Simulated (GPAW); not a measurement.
Consider MnO2 (Fd-3m).

```cif
data_structure
_symmetry_space_group_name_H-M 'P 1'
_symmetry_Int_Tables_number 1
_cell_length_a 5.6851
_cell_length_b 5.6851
_cell_length_c 5.6851
_cell_angle_alpha 60.000
_cell_angle_beta 60.000
_cell_angle_gamma 60.000
_cell_volume 129.93
loop_
_atom_site_label
_atom_site_type_symbol
_atom_site_fract_x
_atom_site_fract_y
_atom_site_fract_z
_atom_site_occupancy
Mn1 Mn 0.12500 0.12500 0.12500 1
Mn2 Mn 0.12500 0.12500 0.62500 1
Mn3 Mn 0.62500 0.12500 0.12500 1
Mn4 Mn 0.12500 0.62500 0.12500 1
O5 O 0.36095 0.36095 0.36095 1
O6 O 0.36095 0.36095 0.91714 1
O7 O 0.91714 0.36095 0.36095 1
O8 O 0.36095 0.91714 0.36095 1
O9 O 0.88905 0.88905 0.33286 1
O10 O 0.88905 0.88905 0.88905 1
O11 O 0.88905 0.33286 0.88905 1
O12 O 0.33286 0.88905 0.88905 1
```

Absorber: atom 1, with 6 O at 1.90 Å (distorted octahedral, site symmetry -3m). Method: GPAW, LDA + U (Mn 5 eV), full core hole (charged cell), 12-atom cell with 5.7 Å between holes, 4×4×4 k points, dipole transitions, Gaussian full width 1.16 eV up to 4 eV, rising linearly to 3.5 eV at 25 eV.

**Question.** What does the Mn K edge look like?

Main maxima up to 30 eV above the zero (height): 15.9 eV (2.34) and 21.3 eV (4.80). A K edge sees empty p states. The first eV above the zero hold little dipole weight, as the lowest empty bands are of d character; the main edge, of 4p character, rises through 0.6 near 10 eV above the zero. The total-energy difference plus the lowest empty eigenvalue puts the zero at 6519.82 eV. The tabulated edge of the element is 6539 eV. The functional and the charged cell's background leave an error in such absolute values: in the free atom LDA prices this hole 15.4 eV below PBE (computed apart), and PBE is itself good to a few eV.

The Mn K spectrum (energy from the lowest empty level; intensity scaled to a mean of 1 over the first 20 eV):

| E (eV) | intensity |
| --- | --- |
| -2.0 | 0.00 |
| -1.5 | 0.00 |
| -1.0 | 0.00 |
| -0.5 | 0.00 |
| 0.0 | 0.02 |
| 0.5 | 0.03 |
| 1.0 | 0.03 |
| 1.5 | 0.03 |
| 2.0 | 0.06 |
| 2.5 | 0.08 |
| 3.0 | 0.06 |
| 3.5 | 0.07 |
| 4.0 | 0.13 |
| 4.5 | 0.16 |
| 5.0 | 0.11 |
| 5.5 | 0.06 |
| 6.0 | 0.02 |
| 6.5 | 0.00 |
| 7.0 | 0.00 |
| 7.5 | 0.00 |
| 8.0 | 0.01 |
| 8.5 | 0.04 |
| 9.0 | 0.09 |
| 9.5 | 0.20 |
| 10.0 | 0.38 |
| 10.5 | 0.66 |
| 11.0 | 0.99 |
| 11.5 | 1.24 |
| 12.0 | 1.37 |
| 12.5 | 1.41 |
| 13.0 | 1.46 |
| 13.5 | 1.60 |
| 14.0 | 1.80 |
| 14.5 | 2.02 |
| 15.0 | 2.20 |
| 15.5 | 2.31 |
| 16.0 | 2.34 |
| 16.5 | 2.31 |
| 17.0 | 2.25 |
| 17.5 | 2.22 |
| 18.0 | 2.24 |
| 18.5 | 2.39 |
| 19.0 | 2.71 |
| 19.5 | 3.22 |
| 20.0 | 3.84 |
| 20.5 | 4.41 |
| 21.0 | 4.76 |
| 21.5 | 4.76 |
| 22.0 | 4.40 |
| 22.5 | 3.77 |
| 23.0 | 3.05 |
| 23.5 | 2.37 |
| 24.0 | 1.83 |
| 24.5 | 1.46 |
| 25.0 | 1.23 |
| 25.5 | 1.11 |
| 26.0 | 1.05 |
| 26.5 | 1.04 |
| 27.0 | 1.05 |
| 27.5 | 1.08 |
| 28.0 | 1.11 |
| 28.5 | 1.13 |
| 29.0 | 1.14 |
| 29.5 | 1.13 |
| 30.0 | 1.12 |
| 30.5 | 1.11 |
| 31.0 | 1.12 |
| 31.5 | 1.16 |
| 32.0 | 1.22 |

The hole lies in one spin channel, while the script sums the empty states of both and takes the lower zero; where the two channels are split, this blurs and shifts the curve. Quadrupole 1s→3d transitions, which feed the pre-edge, are not in the dipole spectrum. The spins start antiferromagnetically in a simple order, which needn't be the measured one; gap and edge can depend on it. The holes are only 5.7 Å apart, so the shape is probably not converged with cell size; no larger cell was run here. The mesh is coarse (0.34 Å⁻¹ between points), so small maxima may be mesh ripples. Lifetime broadening is put in by hand, and intensities beyond about 20 eV depend on it and on the partial waves. The structure is a computed Materials Project entry and may be a hypothetical form.

Wall times of the underlying runs (GPAW, LDA+U, spin-polarised, MnO2, 12 atoms, k-mesh 3×3×3, cutoff 500 eV), all on 4 MPI ranks of Intel Xeon Platinum 8488C (Sapphire Rapids), shared host:

| run | spectrum's k-mesh | empty bands | core hole | wall time |
| --- | --- | --- | --- | --- |
| SCF | – | – | – | 36 s |
| core-level spectrum | 4×4×4 | 100 | FCH | 2 min |

[Banner, clock and machine lines of the logs are left out without a mark of their own.]

[Logs are printed without paths, hosts, clocks, repeated set-up lines and the standing remarks that a program may print on its own settings, such as how far it seeks lower states.]

[Hosts, paths, dates, database ids (printed as entryN), source tags and the programs' standing remarks are cut or masked in the printed files.]

[Lists of maxima count a maximum above −3 eV only where it reaches 4 % of the highest in the window and stands out from its surroundings by 2 % of it (1.5 % where it reaches 55 %); shoulders and weaker maxima are passed over, and of the rest the first, up to two pre-edge ones and the few strongest are named.]
